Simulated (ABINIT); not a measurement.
# Ba2H3I (P-3m1): G0W0 with and without spin-orbit coupling, part 2 of 2

Aim: spinor G0W0 for Ba2H3I (P-3m1) beside the scalar-relativistic result.

ABINIT 10.8.3; PBEsol and many-body steps on it, plane waves. Known limits of the many-body steps: not at the basis limit; screening head approximate; no spin-orbit coupling in some runs; coarse k mesh.

So far. Step 4 (Scalar-relativistic): The gap on the mesh goes from 2.41 eV to 3.93 eV, a correction of +1.52 eV. Step 5 (Empty states on the mesh, 3×3×1 mesh, 186 bands): On this mesh the gap is 2.382 eV.

## 7. With spin-orbit coupling

This step: G0W0 on PBEsol with spin-orbit coupling, plane waves, norm-conserving pseudopotentials.

File run.abi:

```
acell 3*1.0 Angstrom
rprim 
  4.536403231722 0.000000000020 0.000000000000
  -2.268201615878 3.928640440471 0.000000000000
  0.000000000000 0.000000000000 8.119554120000
ntypat 3
znucl 56 1 53
natom 6
typat 1 1 2 2 2 3
xred 
  0.666666666667 0.333333333333 0.684719380000
  0.333333333333 0.666666666667 0.315280620000
  0.666666666667 0.333333333333 0.356100520000
  0.333333333333 0.666666666667 0.643899480000
  0.000000000000 0.000000000000 0.500000000000
  0.000000000000 0.000000000000 0.000000000000
pp_dirpath "pseudos"
pseudos "Ba.upf, H.upf, I.upf"
ecut 32
nspinor 2
ngkpt 3 3 1
nshiftk 1
shiftk 0 0 0
kptopt 1
chksymbreak 0
istwfk *1
occopt 1
irdwfk 1
optdriver 4
nband 170
gwcalctyp 0
ecutsigx 32
symsigma 0
nkptgw 2
kptgw 
  0.0000000000 0.0000000000 0.0000000000
  0.3333333333 0.3333333333 0.0000000000
bdgw 
  27 34
  27 34
ecuteps 3.6
irdscr 1
ppmodel 1
indata_prefix "in"
outdata_prefix "out"
tmpdata_prefix "tmp"
```

The run is started by

```console
$ OMP_NUM_THREADS=1 mpirun -n 4 abinit run.abi > log
```

Numbers of over 12 decimals in the logs are rounded to 6 here.

The program printed:

```text
.Version 10.8.3 of ABINIT. v10.8.2 released Aug 2026.

 Symmetries : space group P-3 m 1 (#164); Bravais hP (primitive hexag.)
[... echo of the input left out ...]
== DATASET  1 ==================================================================
-   mpi_nproc: 4, omp_nthreads: 1 (-1 if OMP is not activated)

--- !DatasetInfo
iteration_state: {dtset: 1, }
dimensions: {natom: 6, nkpt: 3, mband: 170, nsppol: 1, nspinor: 2, nspden: 1, mpw: 8451, }
cutoff_energies: {ecut:  32.0, pawecutdg:  -1.0, }
electrons: {nelect:   3.00000000E+01, charge:   0.00000000E+00, occopt:   1.00000000E+00, tsmear:   1.00000000E-02, }

 SIGMA: Calculation of the GW corrections

 Based on a program developped by R.W. Godby, V. Olevano, G. Onida, and L. Reining.
 Incorporated in ABINIT by V. Olevano, G.-M. Rignanese, and M. Torrent.
.Using double precision arithmetic ; gwpc =  8

[... cell and pseudopotentials left out ...]
--------------------------------------------------------------------------------

 ==== K-mesh for the wavefunctions ====
 Number of points in the irreducible wedge :     3
[... list of points left out ...]
 Together with 12 symmetry operations and time-reversal symmetry
 yields     9 points in the full Brillouin Zone.

 ==== Q-mesh for screening function ====
 Number of points in the irreducible wedge :     3
[... list of points left out ...]
 Together with 12 symmetry operations and time-reversal symmetry
 yields     9 points in the full Brillouin Zone.

 vcoul_init : cutoff-mode = AUXILIARY_FUNCTION
 q-points for optical limit:   1
     1)      0.000010    0.000020    0.000030
 setmesh: FFT mesh size selected  =    40x   40x   80
          total number of points  =       128000

 Number of electrons calculated from density =   30.0000; Expected =   30.0000
[...]
number of omega for Sigma on real axis              0
 max omega for Sigma on real axis  [eV]           0.00
 zcut for avoiding poles [eV]                     0.10

 EPSILON^-1 parameters (SCR file):
 dimension of the eps^-1 matrix on file            337
 dimension of the eps^-1 matrix used               337
 number of plane-waves for wavefunctions          8427
 number of bands                                   170
 number of q-points in IBZ                           3
 number of frequencies                               2
 number of real frequencies                          1
 number of imag frequencies                          1

 matrix elements of self-energy operator (all in [eV])

 Perturbative Calculation

--- !SelfEnergy_ee
iteration_state: {dtset: 1, }
kpoint     : [   0.000,    0.000,    0.000, ]
spin       : 1
KS_gap     :    2.546
QP_gap     :    3.979
Delta_QP_KS:    1.433
data: !SigmaeeData |
     Band     E0 <VxcDFT>   SigX SigC(E0)      Z dSigC/dE  Sig(E)    E-E0       E
       27   1.977 -11.025 -13.871   2.081   0.802  -0.248 -11.639  -0.613   1.364
       28   1.977 -11.025 -13.871   2.081   0.802  -0.248 -11.639  -0.613   1.364
       29   3.972 -10.492 -13.157   1.971   0.774  -0.291 -11.030  -0.537   3.435
[...]
--- !SelfEnergy_ee
iteration_state: {dtset: 1, }
kpoint     : [   0.333,    0.333,    0.000, ]
spin       : 1
KS_gap     :    4.153
QP_gap     :    5.763
Delta_QP_KS:    1.609
data: !SigmaeeData |
     Band     E0 <VxcDFT>   SigX SigC(E0)      Z dSigC/dE  Sig(E)    E-E0       E
[...]
33   6.365  -8.655  -4.188  -3.279   0.815  -0.227  -7.686   0.969   7.334
       34   6.365  -8.655  -4.188  -3.279   0.815  -0.227  -7.686   0.969   7.334

== END DATASET(S) ==============================================================
================================================================================

 -outvars: echo values of variables after computation  --------
           etotal      0.0000000000E+00
            nband         170
             nkpt           3
          spgroup         164
 [... the other variables as echoed above ...]

 Calculation completed.
```

The job ended after 2.6 min (4 MPI ranks of Arm Neoverse N1, shared host; peak memory 1.4 GiB).

Numbers from this step:

- G0W0 gap on the points computed: 3.892 eV
- starting gap on the mesh: 2.382 eV
- k of the valence top: 0, 0, 0
- k of the conduction bottom: 0.3333, 0.3333, 0
- Z at the valence top: 0.774
- Z at the conduction bottom: 0.815
- least direct G0W0 gap on the computed points: 3.979 eV

Against G0W0 in ABINIT (3×3×1 mesh, 85 bands, screening to 98 eV, Godby-Needs plasmon pole), the gap moves by −0.038 eV.

## 8. The runs together

Times are wall times on 4 MPI ranks of Arm Neoverse N1, shared host, good to a factor of about two. A run's time includes the screening step that it read.

```
                     run   mesh  bands  screening cutoff (eV)  DFT gap (eV)  gap on the mesh (eV)  direct (eV)  ε∞ used     time
     scalar-relativistic  3×3×1     85                     98         2.408                 3.930        4.002     4.53     32 s
with spin-orbit coupling  3×3×1    170                     98         2.382                 3.892        3.979     4.58  4.1 min
```

## 9. Outcome

| Quantity | Value |
| --- | --- |
| scalar-relativistic | 3.930 eV |
| with spin-orbit coupling | 3.892 eV |
| known limits | not at the basis limit; screening head approximate; no spin-orbit coupling in some runs; coarse k mesh |

With spin-orbit coupling: −0.038 eV against scalar-relativistic, −0.026 eV of it in the start. Bands and cutoff are finite, so the gap is not at the basis limit. The miss can reach some tenths of an eV and take either sign; the mesh is an error of its own. In the G0W0 runs levels were corrected at 2 k points alone, so a gap called «on the mesh» is the least over those, and an edge elsewhere would be missed. The 3×3×1 mesh is coarse for this cell, which bears on the long-range parts of exchange and screening. The long-wavelength limit of the screening leaves out the non-local commutator, which shifts ε∞.

[Paths, hosts, dates, memory and timing lines, banners, echoed tables and standing remarks are left out of the program output.]

[Logs are printed without paths, hosts, clocks, repeated set-up lines and the standing remarks that a program may print on its own settings, such as how far it seeks lower states.]

[Runs of the session that timed out or met a known fault of the program may be left out.]

[Hosts, paths, dates, database ids (printed as entryN), source tags and the programs' standing remarks are cut or masked in the printed files.]

[G0W0 gaps are taken among the corrected bands and points alone; a level outside them can change the order at an edge.]

[Where the unnamed code stands beside ABINIT at settings called matched, ABINIT's density can come from a denser mesh and the files from another edition; pairs whose starting gaps differed by over 0.03 eV were left out, so agreement reads better than it is.]
